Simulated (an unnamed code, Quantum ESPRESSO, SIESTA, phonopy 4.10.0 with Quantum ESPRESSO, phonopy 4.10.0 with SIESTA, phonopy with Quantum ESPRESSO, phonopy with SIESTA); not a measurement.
# MgTl (Pm-3m): converging finite-displacement phonons

Wanted: convergence of finite-displacement phonons of MgTl (Pm-3m).

Calculated with Quantum ESPRESSO 7.5; DFT LDA, scalar-relativistic, plane waves, JTH PAW pseudopotentials (first level).

The database entry behind the starting cell differs from later determinations by our own check (0.1 to 0.3 % short, probably kX units), so it need not match the best structure at ambient conditions.

### 1. Starting point

It takes space group Pm-3m (No. 221, cubic). The conventional cell has a = 3.628 Å, b = 3.628 Å, c = 3.628 Å, α = 90.00°, β = 90.00°, γ = 90.00°. Nearest to Mg lie 8 Tl at 3.14 Å. Nearest to Tl lie 8 Mg at 3.14 Å. Farther neighbours are not listed.

### 2. A first look

A cheap run with smearing and empty bands tells whether the crystal has a gap, which sets the smearing width and the k meshes later on.

This step: DFT LDA, scalar-relativistic, plane waves, PAW; PAW set soft_1 (unnamed code).

The input, input.yaml:

```yaml
crystal:
  lattice:
    - [3.628, 0.0, 0.0]
    - [0.0, 3.628, 0.0]
    - [0.0, 0.0, 3.628]
  atoms:
    - { symbol: Mg, position: [0.0, 0.0, 0.0] }
    - { symbol: Tl, position: [0.5, 0.5, 0.5] }
kpoints:
  mp_grid: { grid: [6, 6, 6] }
hamiltonian:
  xc: lda
  pseudopotentials: { kind: paw, paw: { folder: soft_1 }, xc_functional: pbe }
scf:
  occupations: { method: gaussian, width: 0.1 }
output:
  forces: true
  stress: true
  eigenvalues: true
```

The run is started by

```bash
> dft run input.yaml --threads 2 --pin off --max-ram 5120MiB --backend cpu --events-out ev --progress --plain --runs-dir out
```

Numbers of over 12 decimals in the logs are rounded to 6 here.

The log of the run:

```text
Engine: dft, aarch64-unknown-linux-gnu
Pseudopotentials: kind: paw
Pseudopotential: Mg, paw, valence charge 10, recommended cutoff 420 eV (normal), soft_1/Mg.paw
Pseudopotential: Tl, paw, valence charge 13, recommended cutoff 420 eV (normal), soft_1/Tl.paw
Functional definition: SPW92
  exchange = slater_x
  correlation = pw_c
Crystal: 2 atoms, lattice volume = 47.753 Å³
Basis set: ecut = 420 eV, 925 PW (Γ)
Bands: 16, of which v1, the nominal top of the filled ones, is band 12 counted from 1 (11 counted from 0)
Symmetry: 48 space group operations
Space group: Pm-3m (ITA 221), of the structure as read, at distance tolerance 3.6e-5 Å
k-points: 20 of 216
Non-local potential: Mg, projectors of the file, l = 0: 3, l = 1: 2, l = 2: 1
Non-local potential: Tl, projectors of the file, l = 0: 2, l = 1: 2, l = 2: 2, l = 3: 1
PAW form: soft (Blöchl's): semilocal exchange-correlation on the pseudo side does not see the compensation charge
[...]
E_ewald      = -1928.426032
  E_core_change = 0.009038  (= ΣΔE_core)
  E_smearing   = -0.001455  (= −TS)
  E_closure    = 0.000000  (closes the sum)
  Σ components = -13050.020893   (vs F -13050.020893, Δ=0.00e0)
--- Forces (eV/Å), atoms counted from 1 ---
  atom   1  Mg    -0.00000000     0.00000000    -0.00000000
  atom   2  Tl     0.00000000     0.00000000    -0.00000000
  max |Σ_I F_I| component: 1.34e-29 eV/Å
--- Stress (GPa, compression-positive) ---
       -1.637474       0.000000       0.000000
        0.000000      -1.637474       0.000000
        0.000000       0.000000      -1.637474
  P = ⅓ Tr σ = -1.6375 GPa (-16.375 kbar)
--- Band table (eV; the first three rows and the last of 20) ---
  k-point 0: bands = [... 8 lower, -2.2153, -0.4760, 11.5853, 11.5853, 11.5853, 12.5219, 14.5545, 14.5545]
  k-point 1: bands = [... 8 lower, -2.2117, -0.1498, 8.8111, 11.9502, 11.9502, 13.4540, 14.6957, 17.1326]
  k-point 2: bands = [... 8 lower, -2.2045, 0.8091, 5.8935, 12.9384, 12.9384, 14.2797, 15.0598, 17.6515]
  k-point 19: bands = [... 8 lower, -2.0101, 5.4099, 8.8939, 8.8939, 8.8939, 11.2612, 11.3108, 11.3108]
[key lines of the parts left out:]
SCF converged after 6 iterations
Free energy (F): -13050.020893 eV
Fermi energy:    9.121847 eV
```

Elapsed: 0.71 s, on 2 threads of Arm Neoverse V1, shared host; peak memory 0.26 GiB.

Worked out from the results:

| Item | Value |
| --- | --- |
| pressure | -1.637 GPa |
| volume per atom | 23.88 Å³ |
| gap on the k-mesh | 0 eV |

No gap opens on this mesh, so smearing is kept; the start stands at -1.6 GPa.

### 3. Relaxing the cell, Quantum ESPRESSO LDA

A level has its own equilibrium cell, which is sought here; levels that aren't relaxed below take the first one's cell. Plane waves with JTH PAW potentials: the basis doesn't move with the atoms and converges with the cutoff.

This step: DFT LDA, scalar-relativistic, plane waves, JTH PAW pseudopotentials (Quantum ESPRESSO 7.5).

The input, relax.py:

```python
import os
import numpy as np
from ase.io import read, write
from ase.calculators.espresso import Espresso, EspressoProfile
from ase.constraints import FixSymmetry
from ase.optimize import BFGS
from ase.filters import FrechetCellFilter

def calculator(label):
    return Espresso(profile=EspressoProfile(command='mpirun -n 2 pw.x -nk 2', pseudo_dir=os.path.abspath('pseudo')), directory=label,
                    pseudopotentials={'Mg': 'Mg.upf', 'Tl': 'Tl.upf'}, kpts=(12, 12, 12),
                    input_data=dict(ecutwfc=68.0, ecutrho=340.0, occupations='smearing', smearing='fd', degauss=0.00735, conv_thr=1e-10,
                                    mixing_beta=0.7, electron_maxstep=200, tprnfor=True, tstress=True))

atoms = read('POSCAR')
atoms.set_constraint(FixSymmetry(atoms, symprec=1e-3))
atoms.calc = calculator('relax')
opt = BFGS(FrechetCellFilter(atoms), trajectory='relax.traj')
if not opt.run(fmax=0.002, steps=80):
    raise RuntimeError('relaxation not converged')
print('cell', atoms.cell.cellpar().round(4), 'volume per atom', round(atoms.get_volume() / len(atoms), 4))
```

The input, POSCAR:

```
Mg Tl
 1.0000000000000000
     3.6280000000000001    0.0000000000000000    0.0000000000000000
     0.0000000000000000    3.6280000000000001    0.0000000000000000
     0.0000000000000000    0.0000000000000000    3.6280000000000001
 Mg  Tl 
   1   1
Direct
  0.0000000000000000  0.0000000000000000  0.0000000000000000
  0.4999999999999999  0.4999999999999999  0.4999999999999999
```

The run is started by

```bash
> python relax.py
```

The log of the run:

```text
[clock times left out]
Step          Energy          fmax
BFGS:    0   -12989.156516        0.287381
BFGS:    1   -12989.159772        0.254722
BFGS:    2   -12989.170133        0.030692
BFGS:    3   -12989.170356        0.002380
BFGS:    4   -12989.170350        0.000751
cell [ 3.5688  3.5688  3.5688 90.     90.     90.    ] volume per atom 22.7258
```

Relaxation path:

| step | energy less that of the first step (eV) | volume (Å³) |
| --- | --- | --- |
| 1 | 0.0000 | 47.75 |
| 2 | -0.0033 | 47.46 |
| 3 | -0.0136 | 45.23 |
| 4 | -0.0138 | 45.47 |
| 5 | -0.0138 | 45.45 |

| conventional cell, symmetrised | before | after | change |
| --- | --- | --- | --- |
| a (Å) | 3.628 | 3.569 | -1.6 % |
| b (Å) | 3.628 | 3.569 | -1.6 % |
| c (Å) | 3.628 | 3.569 | -1.6 % |
| volume (Å³/atom) | 23.88 | 22.73 | -4.8 % |

Final coordinates:

```cif
data_structure
_symmetry_space_group_name_H-M 'P 1'
_symmetry_Int_Tables_number 1
_cell_length_a 3.5688
_cell_length_b 3.5688
_cell_length_c 3.5688
_cell_angle_alpha 90.000
_cell_angle_beta 90.000
_cell_angle_gamma 90.000
_cell_volume 45.45
loop_
_atom_site_label
_atom_site_type_symbol
_atom_site_fract_x
_atom_site_fract_y
_atom_site_fract_z
_atom_site_occupancy
Mg1 Mg 0.00000 0.00000 0.00000 1
Tl2 Tl 0.50000 0.50000 0.50000 1
```

Worked out from the results:

* volume per atom: 22.73 Å³

The cutoff is raised for this step, since the stress converges more slowly than the forces and a low one would shrink the cell.

### 4. Forces on displaced atoms, Quantum ESPRESSO LDA (own cell)

At the zone centre all cells move alike, so single atoms of the unit cell are moved, by 0.02 Å along the few directions that symmetry leaves unlike. A plane-wave run of another program serves as the yardstick of the series.

The input, forces.py:

```python
import os
import numpy as np
from ase.io import read, write
from ase.calculators.espresso import Espresso, EspressoProfile
from glob import glob

def calculator(label):
    return Espresso(profile=EspressoProfile(command='mpirun -n 2 pw.x -nk 2', pseudo_dir=os.path.abspath('pseudo')), directory=label,
                    pseudopotentials={'Mg': 'Mg.upf', 'Tl': 'Tl.upf'}, kpts=(12, 12, 12),
                    input_data=dict(ecutwfc=50.0, ecutrho=250.0, occupations='smearing', smearing='fd', degauss=0.00735, conv_thr=1e-10,
                                    mixing_beta=0.7, electron_maxstep=200, tprnfor=True, tstress=False))

forces = []
for name in sorted(glob('POSCAR-*')):
    atoms = read(name, format='vasp')
    atoms.calc = calculator(name.replace('POSCAR', 'disp'))
    forces.append(atoms.get_forces())
    print(name, 'energy', round(atoms.get_potential_energy(), 6), 'eV  largest force', round(float(abs(forces[-1]).max()), 5), 'eV/A', flush=True)
np.save('forces.npy', np.array(forces))
```

The input, POSCAR:

```
Mg Tl
 1.0000000000000000
     3.5687546999999986    0.0000000000000000    0.0000000000000000
     0.0000000000000000    3.5687546999999986    0.0000000000000000
     0.0000000000000000    0.0000000000000000    3.5687546999999986
 Mg  Tl 
   1   1
Direct
  0.0000000000000000  0.0000000000000000  0.0000000000000000
  0.5000000000000000  0.5000000000000000  0.5000000000000000
```

The input, displace.py:

```python
import phonopy
from phonopy.interface.calculator import read_crystal_structure, write_supercells_with_displacements

cell, info = read_crystal_structure('POSCAR', interface_mode='vasp')
ph = phonopy.Phonopy(cell, supercell_matrix=[1, 1, 1], primitive_matrix='P')
ph.generate_displacements(distance=0.02)
write_supercells_with_displacements('vasp', ph.supercell, ph.supercells_with_displacements)
ph.save('phonopy_disp.yaml')
print(len(ph.supercells_with_displacements), 'displaced supercells of', len(ph.supercell), 'atoms')
```

The run is started by

```bash
> python displace.py
> python forces.py
```

The log of the run:

```text
POSCAR-001 energy -12989.144755 eV  largest force 0.03675 eV/A
POSCAR-002 energy -12989.144752 eV  largest force 0.03724 eV/A
```

Hardware: 2 MPI ranks.

The largest force component is 0.037 eV/Å. The forces are taken at 50 Ry, well under the cutoff of the relaxation, so they carry a larger basis error.

### 5. Force constants by phonopy, Quantum ESPRESSO LDA (own cell)

Forces over shifts give the constants, symmetry fills in the rest, and the drift of the forces is removed so that the acoustic modes vanish at Γ.

The input, phonons.py:

```python
import numpy as np
import phonopy

ph = phonopy.load('phonopy_disp.yaml', produce_fc=False, is_nac=False)
f = np.load('forces.npy')
ph.forces = f - f.mean(axis=1, keepdims=True)
ph.produce_force_constants()
ph.symmetrize_force_constants()
ph.run_qpoints([[0, 0, 0]])
print('THz', np.round(ph.qpoints.frequencies[0], 3))
ph.set_irreps([0, 0, 0], degeneracy_tolerance=0.05)
ph.show_irreps()
```

The run is started by

```bash
> python phonons.py
```

The log of the run:

```text
THz [-0.    -0.     0.     4.562  4.562  4.562]

-------------------------------
  Irreducible representations
-------------------------------
q-point: [0. 0. 0.]
Point group: m-3m
Point group at q-point: m-3m

Original rotation matrices:

     1         2         3         4         5         6
 --------  --------  --------  --------  --------  --------
  1  0  0  -1  0  0   0 -1  0   0  1  0  -1  0  0   1  0  0
  0  1  0   0 -1  0   1  0  0  -1  0  0   0 -1  0   0  1  0
  0  0  1   0  0 -1   0  0  1   0  0 -1   0  0  1   0  0 -1

     7         8         9        10        11        12
 --------  --------  --------  --------  --------  --------
  0  1  0   0 -1  0   1  0  0  -1  0  0   0 -1  0   0  1  0
 -1  0  0   1  0  0   0 -1  0   0  1  0  -1  0  0   1  0  0
  0  0  1   0  0 -1   0  0 -1   0  0  1   0  0 -1   0  0  1

    13        14        15        16        17        18
 --------  --------  --------  --------  --------  --------
 -1  0  0   1  0  0   0  1  0   0 -1  0   0  0  1   0  0 -1
  0  1  0   0 -1  0   1  0  0  -1  0  0   1  0  0  -1  0  0
  0  0 -1   0  0  1   0  0 -1   0  0  1   0  1  0   0 -1  0

    19        20        21        22        23        24
 --------  --------  --------  --------  --------  --------
  0  0  1   0  0 -1   0  0  1   0  0 -1   0  0  1   0  0 -1
  0 -1  0   0  1  0  -1  0  0   1  0  0   0  1  0   0 -1  0
  1  0  0  -1  0  0   0 -1  0   0  1  0  -1  0  0   1  0  0

    25        26        27        28        29        30
 --------  --------  --------  --------  --------  --------
  0  0 -1   0  0  1   0  0 -1   0  0  1   0  0 -1   0  0  1
  1  0  0  -1  0  0   0 -1  0   0  1  0  -1  0  0   1  0  0
  0 -1  0   0  1  0  -1  0  0   1  0  0   0  1  0   0 -1  0

    31        32        33        34        35        36
 --------  --------  --------  --------  --------  --------
  0  0 -1   0  0  1   0  1  0   0 -1  0   1  0  0  -1  0  0
[...]
37        38        39        40        41        42
 --------  --------  --------  --------  --------  --------
[...]
43        44        45        46        47        48
 --------  --------  --------  --------  --------  --------
[...]
Transformation matrix:

 1.000  0.000  0.000
 0.000  1.000  0.000
 0.000  0.000  1.000

Rotation matrices after transformation matrix:

     E         i        C4        S4       C4^2       sgh
 --------  --------  --------  --------  --------  --------
[...]
C4        S4       C4^2       sgh       C2        sgd
 --------  --------  --------  --------  --------  --------
[...]
C4^2       sgh       C2        sgd       C3        S6
 --------  --------  --------  --------  --------  --------
[...]
C2        sgd       C3        S6        C4        S4
 --------  --------  --------  --------  --------  --------
[...]
C3        S6        C2        sgd       C3        S6
 --------  --------  --------  --------  --------  --------
[...]
C4        S4        C3        S6        C4        S4
 --------  --------  --------  --------  --------  --------
[...]
0  1  0   0 -1  0   0  0  1   0  0 -1   0  0  1   0  0 -1
  1  0  0  -1  0  0   1  0  0  -1  0  0   0 -1  0   0  1  0

    C3        S6        C2        sgd       C3        S6
 --------  --------  --------  --------  --------  --------
  0 -1  0   0  1  0  -1  0  0   1  0  0   0 -1  0   0  1  0
  0  0  1   0  0 -1   0  0  1   0  0 -1   0  0 -1   0  0  1
 -1  0  0   1  0  0   0  1  0   0 -1  0   1  0  0  -1  0  0

    C2        sgd       C3        S6        C4        S4
 --------  --------  --------  --------  --------  --------
 -1  0  0   1  0  0   0  1  0   0 -1  0   1  0  0  -1  0  0
  0  0 -1   0  0  1   0  0 -1   0  0  1   0  0 -1   0  0  1
  0 -1  0   0  1  0  -1  0  0   1  0  0   0  1  0   0 -1  0

Character table:

  1 (  -0.000): T1u
    ( 3,   0.0) ( 3, 180.0) ( 1,   0.0) ( 1, 180.0) ( 1, 180.0) ( 1,   0.0)
    ( 1,   0.0) ( 1, 180.0) ( 1, 180.0) ( 1,   0.0) ( 1, 180.0) ( 1,   0.0)
    ( 1, 180.0) ( 1,   0.0) ( 1, 180.0) ( 1,   0.0) ( 0,   0.0) ( 0,   0.0)
    ( 1, 180.0) ( 1,   0.0) ( 0,   0.0) ( 0,   0.0) ( 1,   0.0) ( 1, 180.0)
    ( 0,   0.0) ( 0,   0.0) ( 1, 180.0) ( 1,   0.0) ( 0,   0.0) ( 0,   0.0)
    ( 1,   0.0) ( 1, 180.0) ( 0,   0.0) ( 0,   0.0) ( 1,   0.0) ( 1, 180.0)
    ( 0,   0.0) ( 0,   0.0) ( 1, 180.0) ( 1,   0.0) ( 0,   0.0) ( 0,   0.0)
    ( 1, 180.0) ( 1,   0.0) ( 0,   0.0) ( 0,   0.0) ( 1,   0.0) ( 1, 180.0)

  4 (   4.562): T1u
    ( 3,   0.0) ( 3, 180.0) ( 1,   0.0) ( 1, 180.0) ( 1, 180.0) ( 1,   0.0)
    ( 1,   0.0) ( 1, 180.0) ( 1, 180.0) ( 1,   0.0) ( 1, 180.0) ( 1,   0.0)
    ( 1, 180.0) ( 1,   0.0) ( 1, 180.0) ( 1,   0.0) ( 0,   0.0) ( 0,   0.0)
    ( 1, 180.0) ( 1,   0.0) ( 0,   0.0) ( 0,   0.0) ( 1,   0.0) ( 1, 180.0)
    ( 0,   0.0) ( 0,   0.0) ( 1, 180.0) ( 1,   0.0) ( 0,   0.0) ( 0,   0.0)
    ( 1,   0.0) ( 1, 180.0) ( 0,   0.0) ( 0,   0.0) ( 1,   0.0) ( 1, 180.0)
    ( 0,   0.0) ( 0,   0.0) ( 1, 180.0) ( 1,   0.0) ( 0,   0.0) ( 0,   0.0)
    ( 1, 180.0) ( 1,   0.0) ( 0,   0.0) ( 0,   0.0) ( 1,   0.0) ( 1, 180.0)
```

Numbers from this step:

| Item | Value |
| --- | --- |
| highest optical zone-centre mode (no LO-TO term) | 152.2 cm⁻¹ |
| lowest optical zone-centre mode | 152.2 cm⁻¹ |

No LO-TO term; unit eigenvectors of the mass-weighted matrix. Modes at Γ, with each element's share of the kinetic energy:

| mode | frequency (cm⁻¹) | symmetry | Mg % | Tl % |
| --- | --- | --- | --- | --- |
| 1 | 0.0 | T1u | 11 | 89 |
| 2 | 0.0 | T1u | 11 | 89 |
| 3 | 0.0 | T1u | 11 | 89 |
| 4 | 152.2 | T1u | 89 | 11 |
| 5 | 152.2 | T1u | 89 | 11 |
| 6 | 152.2 | T1u | 89 | 11 |

Displacements in mode 6 (152.2 cm⁻¹), the largest set to 1:
```
Mg1  0.00  0.38  1.00
Tl2  0.00 -0.05 -0.12
```

The lowest optical mode at Γ lies at 152 cm⁻¹.

### 6. Forces on displaced atoms, k mesh 16×16×16

Forces are sums over the zone, so the k mesh is scanned at a fixed cell. Strictly confined atomic orbitals (TZP) keep the basis small; forces then carry an error of the basis and a ripple from the real-space grid.

This step: DFT LDA, numerical atomic orbitals (TZP), PseudoDojo norm-conserving pseudopotentials converted to PSML (SIESTA 5.4.2).

The input, forces.py:

```python
import os
import numpy as np
from ase.io import read, write
from ase.units import Rydberg
from ase.calculators.siesta import Siesta
from ase.calculators.siesta.parameters import Species
from glob import glob

def calculator(label):
    return Siesta(label='siesta', directory=label, command='mpirun -n 2 siesta < PREFIX.fdf > PREFIX.out', xc='PW92', basis_set='TZP',
                  energy_shift=0.002 * Rydberg, mesh_cutoff=800 * Rydberg, spin='non-polarized', pseudo_path=os.path.abspath('pseudo'), symlink_pseudos=True,
                  species=[Species(symbol=e, basis_set='TZP', pseudopotential=e + '.psml') for e in ['Mg', 'Tl']],
                  fdf_arguments={'kgrid.MonkhorstPack': ['16 0 0 0.0', '0 16 0 0.0', '0 0 16 0.0'], 'SCF.DM.Tolerance': 1e-6, 'MaxSCFIterations': 200, 'SCF.MustConverge': True,
                                 'ElectronicTemperature': '0.1 eV', 'SCF.Mixer.Weight': 0.2, 'SCF.Mixer.History': 8, 'Diag.ParallelOverK': True,
                                 'Grid.CellSampling': ['0.5 0.5 0.0', '0.5 0.0 0.5', '0.0 0.5 0.5']})

forces = []
for name in sorted(glob('POSCAR-*')):
    atoms = read(name, format='vasp')
    atoms.calc = calculator(name.replace('POSCAR', 'disp'))
    forces.append(atoms.get_forces())
    print(name, 'energy', round(atoms.get_potential_energy(), 6), 'eV  largest force', round(float(abs(forces[-1]).max()), 5), 'eV/A', flush=True)
np.save('forces.npy', np.array(forces))
```

POSCAR is that of step 4.

displace.py is that of step 4.

The run is started by

```bash
> python displace.py
> python forces.py
```

The log of the run:

```text
POSCAR-001 energy -3263.688978 eV  largest force 0.04436 eV/A
POSCAR-002 energy -3263.688979 eV  largest force 0.04445 eV/A
```

The largest force component is 0.044 eV/Å.

### 7. From forces to phonons, k mesh 16×16×16

phonons.py is that of step 5.

The run is started by

```bash
> python phonons.py
```

The log of the run:

```text
THz [0.    0.    0.    4.996 4.996 4.996]

-------------------------------
  Irreducible representations
-------------------------------
q-point: [0. 0. 0.]
Point group: m-3m
Point group at q-point: m-3m

Original rotation matrices:

     1         2         3         4         5         6
 --------  --------  --------  --------  --------  --------
  1  0  0  -1  0  0   0 -1  0   0  1  0  -1  0  0   1  0  0
  0  1  0   0 -1  0   1  0  0  -1  0  0   0 -1  0   0  1  0
  0  0  1   0  0 -1   0  0  1   0  0 -1   0  0  1   0  0 -1

     7         8         9        10        11        12
 --------  --------  --------  --------  --------  --------
[...]
13        14        15        16        17        18
 --------  --------  --------  --------  --------  --------
[...]
37        38        39        40        41        42
[...]
43        44        45        46        47        48
[...]
Transformation matrix:

 1.000  0.000  0.000
 0.000  1.000  0.000
 0.000  0.000  1.000

Rotation matrices after transformation matrix:

[...]
C4        S4       C4^2       sgh       C2        sgd
[...]
C4^2       sgh       C2        sgd       C3        S6
[...]
C2        sgd       C3        S6        C4        S4
[...]
C3        S6        C2        sgd       C3        S6
[...]
C4        S4        C3        S6        C4        S4
[...]
C3        S6        C2        sgd       C3        S6
 --------  --------  --------  --------  --------  --------
[...]
C2        sgd       C3        S6        C4        S4
 --------  --------  --------  --------  --------  --------
[...]
0  0 -1   0  0  1   0  0 -1   0  0  1   0  0 -1   0  0  1
  0 -1  0   0  1  0  -1  0  0   1  0  0   0  1  0   0 -1  0

Character table:

  1 (  -0.000): T1u
    ( 3,   0.0) ( 3, 180.0) ( 1,   0.0) ( 1, 180.0) ( 1, 180.0) ( 1,   0.0)
    ( 1,   0.0) ( 1, 180.0) ( 1, 180.0) ( 1,   0.0) ( 1, 180.0) ( 1,   0.0)
    ( 1, 180.0) ( 1,   0.0) ( 1, 180.0) ( 1,   0.0) ( 0,   0.0) ( 0,   0.0)
[...]
4 (   4.996): T1u
[...]
( 0,   0.0) ( 0,   0.0) ( 1, 180.0) ( 1,   0.0) ( 0,   0.0) ( 0,   0.0)
    ( 1, 180.0) ( 1,   0.0) ( 0,   0.0) ( 0,   0.0) ( 1,   0.0) ( 1, 180.0)
```

The highest optical mode goes from 152 cm⁻¹ in the first run to 167 cm⁻¹ in the same cell.

### 8. The two compared: Quantum ESPRESSO LDA JTH PAW 50 (own cell) and SIESTA LDA TZP, k 16x16x16

Both runs label their modes, so like is set beside like.

Numbers from this step:

* root-mean-square difference: 14.48 cm⁻¹
* largest difference: 14.48 cm⁻¹

Optical modes, paired by symmetry label. Frequencies side by side, by row:

| q (reciprocal lattice) | mode | Quantum ESPRESSO LDA JTH PAW 50 (own cell) (cm⁻¹) | SIESTA LDA TZP, k 16x16x16 (cm⁻¹) |
| --- | --- | --- | --- |
| 0 0 0 | 4 | 152.2 | 166.7 |
| 0 0 0 | 5 | 152.2 | 166.7 |
| 0 0 0 | 6 | 152.2 | 166.7 |

The largest difference on the solved modes is 14.5 cm⁻¹, 9.5 % of the first level's highest frequency, on a mode that goes from 152 to 167 cm⁻¹.

(Continued in part 2 of 2.)

[Host names and launcher messages were left out of these logs when they were recorded.]

[Logs are printed without paths, hosts, clocks, repeated set-up lines and the standing remarks that a program may print on its own settings, such as how far it seeks lower states.]

[Hosts, paths, dates, database ids (printed as entryN), source tags and the programs' standing remarks are cut or masked in the printed files.]
